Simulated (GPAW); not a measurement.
# Optical response of a layer of SrGe2N2 (model structure)

Wanted: the polarisability per area and the absorbance of a SrGe2N2 (model structure) sheet. The cell was made here by substitution or stacking, whether or not such a phase is known. The cell given below was relaxed beforehand with the unnamed code.

Program: GPAW 26.7.0. Level of theory: DFT, revPBE, plane-wave PAW (GPAW data sets), scalar-relativistic, RPA, optical limit. Results are calculated unless marked as measured.

**1. Starting point**

The cell holds 5 atoms: 1 Sr, 2 Ge and 2 N. Cell: a = 3.313 Å, b = 3.313 Å, c = 21.807 Å, α = 90.0°, β = 90.0°, γ = 120.0°. All Pb replaced by Ge in a single layer of SrPb2N2. Vacuum lies along c.

As a file:

```cif
data_structure
_symmetry_space_group_name_H-M 'P 1'
_symmetry_Int_Tables_number 1
_cell_length_a 3.3134
_cell_length_b 3.3134
_cell_length_c 21.8074
_cell_angle_alpha 90.000
_cell_angle_beta 90.000
_cell_angle_gamma 120.000
_cell_volume 207.34
loop_
_atom_site_label
_atom_site_type_symbol
_atom_site_fract_x
_atom_site_fract_y
_atom_site_fract_z
_atom_site_occupancy
Sr1 Sr 0.66667 0.33333 0.50000 1
Ge2 Ge 0.00000 0.00000 0.36977 1
Ge3 Ge 0.33333 0.66667 0.63023 1
N4 N 0.00000 0.00000 0.58033 1
N5 N 0.33333 0.66667 0.41967 1
```

**2. Bands for the response**

At the fixed density, many empty bands are solved on the mesh of the response, since the spectrum sums over them.

This step: DFT, revPBE, plane-wave PAW (GPAW data sets), scalar-relativistic, bands at fixed density (GPAW 26.7.0).

The input, nscf.py:

```python
from ase.dft.bandgap import bandgap
from gpaw import GPAW, FermiDirac

calc = GPAW('gs.gpw').fixed_density(kpts={'size': (14, 14, 1), 'gamma': True}, nbands=49, convergence={'bands': 43},
                                    occupations=FermiDirac(0.001), txt='nscf.txt')
print('gap (eV)', bandgap(calc, output=None)[0])
print('direct gap (eV)', bandgap(calc, direct=True, output=None)[0])
calc.write('full.gpw', mode='all')
```

Command:

```console
$ OMP_NUM_THREADS=1 python nscf.py
```

Numbers of over 12 decimals in the logs are rounded to 6 here.

The log of the run:

```text
Diagonalizing LCAO Hamiltonian
Converting LCAO to pw mode
convergence criteria:
- Maximum integral of absolute [eigenst]ate change: 4e-08 eV^2 / valence electron
maximum number of iterations: 150

SCF iterations
|iter     |      energy | eigst |  dens |
|iter:   1||             | +3.19 |       |
|iter:   2||             | +1.84 |       |
|iter:   3||             | +0.85 |       |
|iter:   4||             | -0.28 |       |
|iter:   5||             | -1.31 |       |
|iter:   6||             | -2.21 |       |
|iter:   7||             | -3.06 |       |
|iter:   8||             | -3.85 |       |
|iter:   9||             | -4.65 |       |
|iter:  10||             | -5.41 |       |
|iter:  11||             | -6.15 |       |
|iter:  12||             | -6.82 |       |
|iter:  13||             | -7.42c|       |
SCF steps: 13
  __  _  _
 | _ |_)|_||  |
 |__||  | ||/\| - 26.7.0

Versions:
  Python: 3.12.14
  ASE:    3.29.0
  Numpy:  2.5.5
  Scipy:  1.18.1
  Libxc:  7.0.0

Input parameters:
  mode=PW(ecut=400.0),
  convergence={'bands': 43},
  gpts=array([ 16,  16, 105]),
  kpts=MonkhorstPack(size=(14, 14, 1), gamma=True),
  maxiter=150,
  nbands=49,
  occupations=Occupations(name='fermi-dirac', width=0.001, fixmagmom=False),
  parallel={},
  xc=XC(name='revPBE')

--- standard output ---
gap (eV) 1.570079
direct gap (eV) 1.695220
```

Elapsed: 5.5 min, on 1 thread of Arm Neoverse V2, shared host; peak memory 0.58 GiB.

This step gave:

* gap on the k-mesh: 1.570 eV
* direct gap on the mesh: 1.695 eV

**3. Dielectric function, RPA**

Local fields let the induced charge screen the field inside the cell, which as a rule lowers ε, most along directions where the density is uneven.

This step: DFT, revPBE, plane-wave PAW (GPAW data sets), scalar-relativistic, RPA, optical limit (GPAW 26.7.0).

The input, df.py:

```python
from gpaw.response.df import DielectricFunction

df = DielectricFunction('full.gpw', frequencies={'type': 'nonlinear', 'domega0': 0.03, 'omega2': 8},
                        ecut=50,
                        eta=0.2,
                        nbands=43,
                        truncation='2D',
                        txt='df.txt')
for direction in ['x', 'z']:
    df.get_polarizability(xc='RPA', direction=direction, filename=f'df_{direction}.csv')
```

Command:

```console
$ OMP_NUM_THREADS=1 python df.py
```

The log of the run:

```text
Using integrator: PointIntegrator
NonLinearFrequencyDescriptor(from 0.000 to 51.018 eV, 468 points)
Nonperiodic BCs:  [False False  True]
Using integrator: PointIntegrator
NonLinearFrequencyDescriptor(from 0.000 to 51.018 eV, 468 points)
Nonperiodic BCs:  [False False  True]

Calculating chi0 body with:
    Ground state adapter containing:
    Number of spins: 1
    Number of kpoints: 196
    Number of irreducible kpoints: 100
    Number of completely occupied states: 14
    Number of partially occupied states: 14

    Linear response parametrization:
    q_c: [0.0, 0.0, 0.0]
    Number of frequency points: 468
    Planewave cutoff: 50.0
    Number of bands: 43
    Number of planewaves: 151
    Broadening (eta): 0.2

Integrating chi0 body.

Symmetries of q_c:
    Direct symmetries (Uq -> q): 1
    Indirect symmetries (TUq -> q): 1
In total 2 allowed symmetries.

100 groups of equivalent kpoints. 48.979592% reduction.

Integral kind: spectral function

Calculating chi0 optical extensions with:
    Ground state adapter containing:
    Number of spins: 1
    Number of kpoints: 196
    Number of irreducible kpoints: 100
    Number of completely occupied states: 14
    Number of partially occupied states: 14

    Linear response parametrization:
    Number of frequency points: 468
    Planewave cutoff: 50.0
    Number of bands: 43
    Number of planewaves: 151
    Broadening (eta): 0.2
Integrating chi0 head and wings.

Symmetries of q_c:
    Direct symmetries (Uq -> q): 1
    Indirect symmetries (TUq -> q): 1
In total 2 allowed symmetries.

100 groups of equivalent kpoints. 48.979592% reduction.

Integral kind: spectral function wings
```

Run time: 45 s. Hardware: 1 thread; peak memory 0.79 GiB.

Numbers from this step:

```
static polarisability along x : 5.400 Å
```

Some rows of df_x.csv (energy; Re and Im without local fields; Re and Im with them):

```text
0.000000, 6.021621, -0.000000, 5.400195, 0.000000
0.366838, 6.065902, 0.049407, 5.437666, 0.041766
0.747880, 6.211789, 0.107813, 5.560888, 0.090867
1.143969, 6.494978, 0.188186, 5.799076, 0.157636
1.556014, 6.993309, 0.326184, 6.214955, 0.269744
1.984998, 7.824921, 0.665385, 6.908022, 0.535676
2.431988, 9.284376, 1.462878, 8.123956, 1.176821
2.898142, 10.721541, 4.768953, 9.256045, 3.705437
3.384719, 8.648237, 8.810151, 8.405681, 6.633810
3.893091, 3.834138, 10.327821, 4.505877, 9.961368
4.424758, 2.957566, 8.442240, 2.734947, 7.785544
4.981356, 0.068732, 9.317691, 0.200997, 8.352480
5.564682, -0.666997, 7.872771, -0.258914, 6.669769
6.176709, -2.283081, 5.801377, -1.389120, 5.020876
6.819608, -3.051232, 4.389096, -2.379009, 5.027972
7.495775, -2.949093, 3.227766, -2.723372, 3.496851
8.207861, -2.486538, 2.312974, -2.300000, 2.412122
8.958808, -1.930937, 1.676287, -1.797194, 1.751714
9.751884, -1.944840, 1.485300, -1.808132, 1.674827
10.590737, -1.696608, 0.926805, -1.737700, 1.090780
```

Sum at mesh points, not converged in k; values under the direct gap are tails of Lorentzian lines. The absorbance of the free sheet, E ∥ x by photon energy; read off at these points:

| photon energy (eV) | absorbance of the free sheet, E ∥ x (%) |
| --- | --- |
| 0.000 | 0 |
| 0.250 | 0.00450 |
| 0.500 | 0.0185 |
| 0.750 | 0.0435 |
| 1.000 | 0.0831 |
| 1.250 | 0.143 |
| 1.500 | 0.238 |
| 1.750 | 0.402 |
| 2.000 | 0.693 |
| 2.250 | 1.19 |
| 2.500 | 2.15 |
| 2.750 | 4.64 |
| 3.000 | 7.69 |
| 3.250 | 10.9 |
| 3.500 | 14.0 |
| 3.750 | 18.3 |
| 3.893 | 19.5 |
| 4.000 | 18.9 |
| 4.250 | 17.1 |
| 4.500 | 18.0 |
| 4.750 | 20.2 |
| 4.887 | 21.0 |
| 5.000 | 20.5 |
| 5.250 | 18.2 |
| 5.500 | 18.7 |
| 5.750 | 19.5 |
| 6.000 | 18.1 |
| 6.250 | 16.3 |
| 6.500 | 19.0 |
| 6.602 | 19.6 |
| 6.750 | 18.4 |
| 7.000 | 16.8 |
| 7.250 | 15.9 |
| 7.500 | 14.1 |
| 7.750 | 12.9 |
| 8.000 | 11.6 |
| 8.250 | 11.0 |
| 8.500 | 10.2 |
| 8.750 | 9.38 |
| 9.000 | 9.06 |
| 9.250 | 9.78 |
| 9.500 | 10.1 |
| 9.750 | 9.38 |
| 10.000 | 8.69 |
| 10.250 | 7.83 |
| 10.500 | 7.27 |
| 10.750 | 5.98 |
| 11.000 | 5.52 |

Sum at mesh points, not converged in k; values under the direct gap are tails of Lorentzian lines. The Im polarisability per area by photon energy; read off at these points:

| photon energy (eV) | E ∥ x (Å) | E ∥ z (Å) |
| --- | --- | --- |
| 0.00 | 0 | 0 |
| 0.50 | 0.0579 | 0.00129 |
| 1.00 | 0.131 | 0.00303 |
| 1.50 | 0.250 | 0.00779 |
| 2.00 | 0.549 | 0.0225 |
| 2.50 | 1.39 | 0.0223 |
| 3.00 | 4.40 | 0.0383 |
| 3.50 | 7.43 | 0.0735 |
| 3.85 | 9.97 | 0.0835 |
| 4.00 | 9.28 | 0.0810 |
| 4.50 | 7.74 | 0.0785 |
| 4.84 | 8.74 | 0.0787 |
| 5.00 | 8.23 | 0.0911 |
| 5.50 | 6.66 | 0.119 |
| 6.00 | 5.84 | 0.154 |
| 6.50 | 5.74 | 0.193 |
| 6.60 | 5.89 | 0.195 |
| 7.00 | 4.59 | 0.188 |
| 7.50 | 3.49 | 0.219 |
| 8.00 | 2.61 | 0.183 |
| 8.50 | 2.11 | 0.161 |
| 9.00 | 1.75 | 0.153 |
| 9.50 | 1.86 | 0.137 |
| 10.00 | 1.50 | 0.174 |
| 10.50 | 1.18 | 0.200 |
| 11.00 | 0.837 | 0.257 |

The most distinct maxima of the absorbance of the free sheet, E ∥ x lie at 3.89, 4.89 and 6.60 eV, the highest at 4.89 eV. 

**4. What came out**

```json
{"static polarisability along x": "5.40 Å"}
```

In words: At this level (revPBE, RPA) the SrGe2N2 sheet has a static in-plane polarisability of 5.40 Å and absorbs 1.2 % of green light at normal incidence. On the mesh the gap is 1.57 eV and the least direct gap 1.70 eV, so on this mesh the band edges lie at different points. Excitons and phonon-assisted transitions are missing; revPBE gaps are as a rule too small, which pulls the onset down and the polarisability up. The curves end at 11 eV, about where the summed bands run out. GPAW gives the polarisability directly, with the Coulomb interaction cut off across the sheet. The mesh misses the corner K of the hexagonal zone, so gaps read from it can be too wide where band edges lie there. The sum runs over mesh points 0.16 Å⁻¹ apart with no interpolation, so peaks are partly noise of the mesh and static values carry its error.

[Machine, clock and banner lines and Python warnings are left out of the logs.]

[Logs are printed without paths, hosts, clocks, repeated set-up lines and the standing remarks that a program may print on its own settings, such as how far it seeks lower states.]

[Hosts, paths, dates, database ids (printed as entryN), source tags and the programs' standing remarks are cut or masked in the printed files.]
